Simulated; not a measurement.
# Charge state +1 of V_O (site 2) in K2MoO4 (C2/m), part 2 of 2

How does the lattice of K2MoO4 (C2/m) respond to V_O (site 2) at charge +1, and which states lie at the filling edge? The model is a cell of 56 host atoms with 1 O taken out.

Plane-wave PAW DFT, PBEsol; relaxation and single points of a defect supercell at fixed charge in a uniform background.

So far: Set-up; Relaxation, PBEsol.

### Step 2. Relaxation, PBEsol (continued)

Level of this step: plane-wave PAW DFT, PBEsol; relaxation of all atoms of a defect supercell at fixed charge in a uniform background.

Step by step:

| step | energy less that of the first step (eV) | largest force component (eV/Å) |
| --- | --- | --- |
| 1 | 0.0000 | 4.5868 |
| 2 | -1.8635 | 1.2763 |
| 3 | -2.0305 | 0.5433 |
| 4 | -2.0718 | 0.0767 |
| 5 | -2.0738 | 0.0773 |
| 6 | -2.0796 | 0.0098 |

The atoms that moved most (Å, from the sites as typed, ahead of the random displacement, the mean shift of all atoms taken out):

| atom | dx | dy | dz | length |
| --- | --- | --- | --- | --- |
| O51 | 0.029 | -0.347 | -0.107 | 0.364 |
| O48 | 0.027 | 0.325 | -0.097 | 0.340 |
| O38 | -0.149 | -0.067 | -0.144 | 0.218 |
| K8 | -0.088 | 0.187 | -0.016 | 0.207 |
| K5 | -0.086 | -0.180 | -0.015 | 0.200 |
| O26 | -0.132 | 0.060 | -0.135 | 0.199 |
| O29 | -0.072 | 0.014 | 0.167 | 0.183 |
| Mo23 | 0.137 | 0.013 | 0.101 | 0.171 |

The largest force component ends at 0.0098 eV/Å, within the tolerance of 0.02 eV/Å. The energy fell by 2.08 eV, counted from the randomly displaced start.

The atoms nearest to the centre after the run:

| atom | distance (Å) |
| --- | --- |
| Mo23 | 1.842 |
| O29 | 2.739 |
| K15 | 2.746 |
| O36 | 2.770 |
| K11 | 2.874 |
| O54 | 3.087 |
| O51 | 3.135 |
| O48 | 3.161 |

### Step 3. Single point on the relaxed structure

Defect states can disperse in a cell of this size, so the energy is taken again at a 2×2×2 shifted mesh, on the relaxed structure. This run also reports how far each state near the gap is spread, and the spin density at the nuclei.

The sampling is now a 2×2×2 shifted mesh.

Input file qp1_M1.point/input.yaml:

```yaml
crystal:
  checkpoint: "../qp1_M1.relax.run"
  host: checkpoint
total_charge: 1
basis:
  ecutwfc: 420
  xc_grid: 2
hamiltonian:
  xc: pbesol
kpoints:
  mp_grid: { grid: [2, 2, 2], shift: [0.5, 0.5, 0.5] }
magnetization:
  spin_polarized: true
  initial_magnetization: 1
  spin_locking: { lock_magnetization: hard }
scf:
  occupations: { method: fermi_dirac, width: 0.01 }
  max_iter: 60
output:
  forces: true
  eigenvalues: true
  charged_corrections:
    epsilon: [2.71, 2.75, 2.72]
    static_epsilon: [[6.43, 0.0, -0.24], [0.0, 13.84, 0.0], [-0.24, 0.0, 5.46]]
    defect_position: [0.636566, 0.724673, 0.363434]
  eigenstates: { localisation: true }
  populations: true
  efg: {}
checkpoint:
  read: "../qp1_M1.relax.run"
  write: "../qp1_M1.point.run"
  compress: false
  write_wavefunctions: false
  write_every: 100000
```

Command:

```sh
> dft run input.yaml --threads 4 --pin off --max-ram 7536MiB --backend cpu --events-out ev --progress --plain --runs-dir out
```

Numbers of over 12 decimals in the logs are rounded to 6 here.

The log of the run:

```text
[...]
crystal.checkpoint: the structure is that of <dir>, a `relax` run, at its step 6: its result, under pbesol at a charge of 1 e; 55 atoms read, 0 with a starting moment; crystal.structure_sha256 for this input is
Mo: output.efg is read without spin–orbit coupling, which moves field gradients at and beside such atoms by some per cent and up to a factor of two; PAW files take it under magnetization.noncollinear and magnetization.spin_orbit
[...]
Crystal: 55 atoms, lattice volume = 1005.578 Å³
Basis set: ecut = 420 eV, 19613 PW (Γ), exchange–correlation on 144×160×192 points (8 copies of the dense FFT grid, shifted against one another)
Bands: 276, of which v1, the nominal top of the filled ones, is band 221 counted from 1 (220 counted from 0)
Symmetry: 1 space group operations
[...]
k-points: 4 of 8 (time reversal used)
[...]
Stability of the state it starts from, as read at its close in the collinear treatment: not read negative (Ritz values of 1 − χ₀K, real part plus size of imaginary part, from 1.0 to 1.1, by its mixing steps under no symmetry); [...]
Starting moments: Σ|m| = 1 μB on 55 of 55 sites; this step starts from the density that it was given
[...]
iter 1 solved again at ethr=1.90e-7 eV; its pass at ethr=3.10e-3 eV (dr2=8.37e-4 eV) is discarded
[...]
SCF iter   7: F=-80863.706261 eV  HF=-80863.706261 eV  |F-HF|=1.51e-9  |Δ(HF+E_count)|=   1.19e-8  Δρ=3.53e-7 (↑3.53e-7 ↓3.53e-7)  dr2=5.12e-9  dr2_m=1.51e-10  M=1.000 μB ∫|m|=1.104 μB  ethr=4.86e-12  ⟨swp⟩=3.0  Hψ=4375  notcnv=0
SCF 1 converged in 7 iterations: F = -80863.706261 eV  dr2 = 5.12e-9
[...]
SCF converged after 7 iterations
[...]
Magnetization: 1.0000 μB (221.0000 up, 220.0000 down)
Absolute magnetization: 1.1064 μB (∫|ρ↑−ρ↓|, with the PAW one-centre terms)
[...]
Per-site moments (μB) at R_I (Å): [(5.320752260745619e-5, 1.096423), (9.343313666641883e-6, 1.092356), (0.000259908, 1.114996), [... 52 left out ...]
Free energy (F): -80863.706261 eV
[...]
Internal energy: -80863.706261 eV  (E = F + TS)
E sigma→0 (E₀):  -80863.706261 eV
Fermi energy:    5.115156 (↑ 5.519604, ↓ 4.609081) eV
[...]
--- Forces (eV/Å), atoms counted from 1 ---
  atom   1  K     -0.00560649    -0.00124881     0.00164571
  atom   2  K     -0.00326440    -0.00319610     0.00548537
  [... 2 atoms left out ...]
  atom   5  K      0.00430070    -0.00058896    -0.00178430
  [... 2 atoms left out ...]
  atom   8  K      0.00341309     0.00201048    -0.00414589
  [... 2 atoms left out ...]
  atom  11  K      0.00190393    -0.00194394    -0.00174823
  [... 3 atoms left out ...]
  atom  15  K     -0.00353244     0.00150747    -0.00328214
  [... 7 atoms left out ...]
  atom  23  Mo     0.00086331    -0.00417655     0.01079931
  [... 5 atoms left out ...]
  atom  29  O     -0.00445568     0.00096999    -0.00748791
  [... 6 atoms left out ...]
  atom  36  O     -0.00280922    -0.00090728    -0.00372439
  [... 11 atoms left out ...]
  atom  48  O      0.00004010     0.00405619    -0.00175940
  [... 2 atoms left out ...]
  atom  51  O     -0.00129880    -0.00476318    -0.00413170
  [... 2 atoms left out ...]
  atom  54  O     -0.00477969     0.00202128     0.00596085
  [... 1 atom left out ...]
  max |Σ_I F_I| component: 8.45e-6 eV/Å
--- PAW observables at the nuclei: V_zz in 10²¹ V/m², potentials from the cell's mean, atoms counted from 1 ---
  [... 8 lines on atoms farther from the defect left out ...]
  atom   5  K  V_zz =    -2.082628   η = 0.6378   by run symmetry: allowed
            electrostatic potential = -2065.211115 V   contact ρ = 34665.188292 e/Å³   contact ρ_s (e/Å³): all electrons +0.048572, valence +0.048936
  [... 4 lines on atoms farther from the defect left out ...]
  atom   8  K  V_zz =    -2.086210   η = 0.6397   by run symmetry: allowed
[...]
atom  11  K  V_zz =    -2.072277   η = 0.5051   by run symmetry: allowed
[...]
atom  15  K  V_zz =    -1.629160   η = 0.9737   by run symmetry: allowed
[...]
atom  23  Mo V_zz =   +16.553266   η = 0.1037   by run symmetry: allowed
[...]
atom  29  O  V_zz =    +5.343413   η = 0.3318   by run symmetry: allowed
[...]
atom  36  O  V_zz =    +5.324221   η = 0.3329   by run symmetry: allowed
[...]
atom  48  O  V_zz =    -0.969124   η = 0.9240   by run symmetry: allowed
[...]
atom  51  O  V_zz =    -0.986591   η = 0.8898   by run symmetry: allowed
[...]
atom  54  O  V_zz =    +5.217668   η = 0.3673   by run symmetry: allowed
[...]
--- Charged-cell corrections in eV (Makov–Payne, q = +1.000 e, ε = [2.710, 2.750, 2.720] of the electrons, [[6.430, 0.000, -0.240], [0.000, 13.840, 0.000], [-0.240, 0.000, 5.460]] with the ions) ---
[...]
F Makov-Payne    = n/a  (the rows are of the electrons' constant alone; dft place-levels tells what screens the charge)
[...]
--- Band table (eV; the first three rows and the last of 8) ---
[...]
[... further k-points left out ...]
--- Löwdin populations: 55 sites ---
  site symbol       q [e]    m [muB]
     0      K      8.1845     0.0002
     1      K      8.1835     0.0002
  [... 2 atoms left out ...]
     4      K      8.1964     0.0109
  [... 2 atoms left out ...]
     7      K      8.1969     0.0113
  [... 2 atoms left out ...]
    10      K      8.1806     0.0104
  [... 3 atoms left out ...]
    14      K      8.2021     0.0258
  [... 7 atoms left out ...]
    22     Mo     12.7090     0.8360
  [... 5 atoms left out ...]
    28      O      6.5769     0.0086
  [... 6 atoms left out ...]
    35      O      6.5773     0.0097
  [... 11 atoms left out ...]
    47      O      6.7254     0.0072
  [... 2 atoms left out ...]
    50      O      6.7256     0.0079
  [... 2 atoms left out ...]
    53      O      6.5930     0.0082
  [... 1 atom left out ...]
  spilling = 0.005890 (of n_electrons = 441.000000)
```

Run time: 3 min. Hardware: 4 threads of Arm Neoverse V1, shared host; peak memory 5.4 GiB.

Under PBEsol at a 2×2×2 shifted mesh the largest force component on this structure is 0.02 eV/Å.

States next to the filling edge at the first k-point, on the run's own zero (eigenstates.tsv). The participation number counts the atoms that a state is spread over, of 55; bands count from 0.

| spin | band | energy (eV) | occupation | participation | largest share on | share |
| --- | --- | --- | --- | --- | --- | --- |
| down | 214 | 3.264 | 1.00 | 15.5 | O50 | 0.11 |
| down | 215 | 3.285 | 1.00 | 15.8 | O25 | 0.13 |
| down | 216 | 3.316 | 1.00 | 20.5 | O35 | 0.12 |
| down | 217 | 3.348 | 1.00 | 20.6 | O55 | 0.08 |
| down | 218 | 3.384 | 1.00 | 12.6 | O31 | 0.16 |
| down | 219 | 3.405 | 1.00 | 14.9 | O50 | 0.13 |
| down | 220 | 5.762 | 0.00 | 2.2 | Mo23 | 0.66 |
| down | 221 | 6.915 | 0.00 | 2.5 | Mo23 | 0.59 |
| down | 222 | 6.996 | 0.00 | 2.5 | Mo23 | 0.59 |
| down | 223 | 7.980 | 0.00 | 15.7 | Mo22 | 0.18 |
| down | 224 | 8.071 | 0.00 | 10.7 | Mo22 | 0.23 |
| up | 215 | 3.282 | 1.00 | 16.1 | O25 | 0.12 |
| up | 216 | 3.314 | 1.00 | 20.2 | O35 | 0.12 |
| up | 217 | 3.347 | 1.00 | 20.5 | O55 | 0.08 |
| up | 218 | 3.382 | 1.00 | 12.5 | O31 | 0.17 |
| up | 219 | 3.404 | 1.00 | 14.6 | O50 | 0.13 |
| up | 220 | 4.477 | 1.00 | 2.4 | Mo23 | 0.63 |
| up | 221 | 6.566 | 0.00 | 2.6 | Mo23 | 0.57 |
| up | 222 | 6.660 | 0.00 | 2.7 | Mo23 | 0.56 |
| up | 223 | 7.974 | 0.00 | 17.1 | Mo22 | 0.17 |
| up | 224 | 8.053 | 0.00 | 13.4 | Mo22 | 0.17 |
| up | 225 | 8.101 | 0.00 | 8.5 | Mo22 | 0.30 |

Under PBEsol at the first k-point of a 2×2×2 shifted mesh, the highest filled state is spin up, spread over 2 of 55 atoms, and the lowest empty one, 1.29 eV above it, is spin down, spread over 2 of 55 atoms.

Löwdin populations of the atoms near the centre, and their excess over far atoms of the same element, which can also hold differences between inequivalent host sites (the log counts sites from 0):

| atom | distance from the centre (Å) | electrons | excess |
| --- | --- | --- | --- |
| Mo23 | 1.84 | 12.709 | 0.256 |
| O29 | 2.74 | 6.577 | -0.128 |
| K15 | 2.75 | 8.202 | 0.018 |
| O36 | 2.77 | 6.577 | -0.127 |
| K11 | 2.87 | 8.181 | -0.003 |
| O54 | 3.09 | 6.593 | -0.111 |
| O51 | 3.14 | 6.726 | 0.021 |
| O48 | 3.16 | 6.725 | 0.021 |

The largest moments in the atoms' spheres: Mo23 0.23, O51 0.01, O48 0.01, O54 -0.01, O29 -0.01, O36 -0.01 μB.

Isotropic hyperfine couplings from the contact spin densities (Fermi contact term with core polarisation, no dipolar part), the largest:

| atom | isotope | distance from the centre (Å) | contact spin density (e/Å³) | A (MHz) |
| --- | --- | --- | --- | --- |
| Mo23 | 95Mo | 1.84 | 17.4 | -753.4 |
| O51 | 17O | 3.14 | 0.0666 | -6.0 |
| O48 | 17O | 3.16 | 0.0593 | -5.3 |
| O54 | 17O | 3.09 | 0.0390 | -3.5 |
| O29 | 17O | 2.74 | 0.0389 | -3.5 |
| O36 | 17O | 2.77 | 0.0389 | -3.5 |
| K15 | 39K | 2.75 | 0.111 | 3.4 |
| O40 | 17O | 3.46 | 0.0193 | -1.7 |
| K8 | 39K | 3.39 | 0.0509 | 1.6 |
| K5 | 39K | 3.39 | 0.0486 | 1.5 |

From the caveats of place-levels on the PBEsol run of this state at a 2×2×2 shifted mesh, each cut to its opening words:

- charge +1 (1 μB): its displacements don't fall off away from the defect: farther atoms stand 0.07 Å off the host's places

### Step 4. What came out

```
charge                                                                 : +1
total moment                                                           : 1.00 μB, locked in the input
energy gained in the first finished relaxation of this state as set up : 2.08 eV, from the randomly displaced start
largest displacement from the ideal sites                              : 0.36 Å
atoms nearest to the centre                                            : Mo 1.84, O 2.74, K 2.75, O 2.77, K 2.87, O 3.09, O 3.14 Å
highest filled state at the first k-point                              : spin up, spread over 2 of 55 atoms
lowest empty state at the first k-point                                : 1.29 eV above it, spin down, spread over 2 of 55 atoms
largest contact hyperfine coupling                                     : -753 MHz (95Mo, Mo23)
```

**Reading.** At charge +1 the cell relaxes by 2.08 eV from its start (a figure that depends in part on that start) in its first finished relaxation; after the last one (PBEsol) atoms stand up to 0.36 Å from the ideal sites; at the first k-point the highest filled state is spread over 2 of 55 atoms and the lowest empty one lies 1.29 eV above it. place-levels (PBEsol) holds charge +1 at 1 μB, and puts (+2/+1) at 2.99 eV (no change of the lowest state) and (+1/0) at 2.09 eV (no change of the lowest state) above the valence top, with a gap of 4.33 eV. The energy fell by 2.080 eV from the randomly displaced start; against the sites as typed, O51 ends farthest off, by 0.36 Å, once the mean shift is taken out. Against a neutral run at the same places, place-levels reads the difference in charge as narrow (0.61 Å where it is widest against the cell, wide from 1.32 Å); the carrier so read can be that of either run. What this leaves open: PBEsol makes the gap too small and tends to spread out bound carriers.

[Logs are printed without paths, hosts, clocks, repeated set-up lines and the standing remarks that a program may print on its own settings, such as how far it seeks lower states.]

[Hosts, paths, dates, database ids (printed as entryN), source tags and the programs' standing remarks are cut or masked in the printed files.]

[A defect's name tells the site on which it was built; relaxed atoms can leave that site.]

[For some hosts the program warned that the k-mesh of the response run may be too coarse for force constants and the static dielectric constant; such warnings are not shown here.]
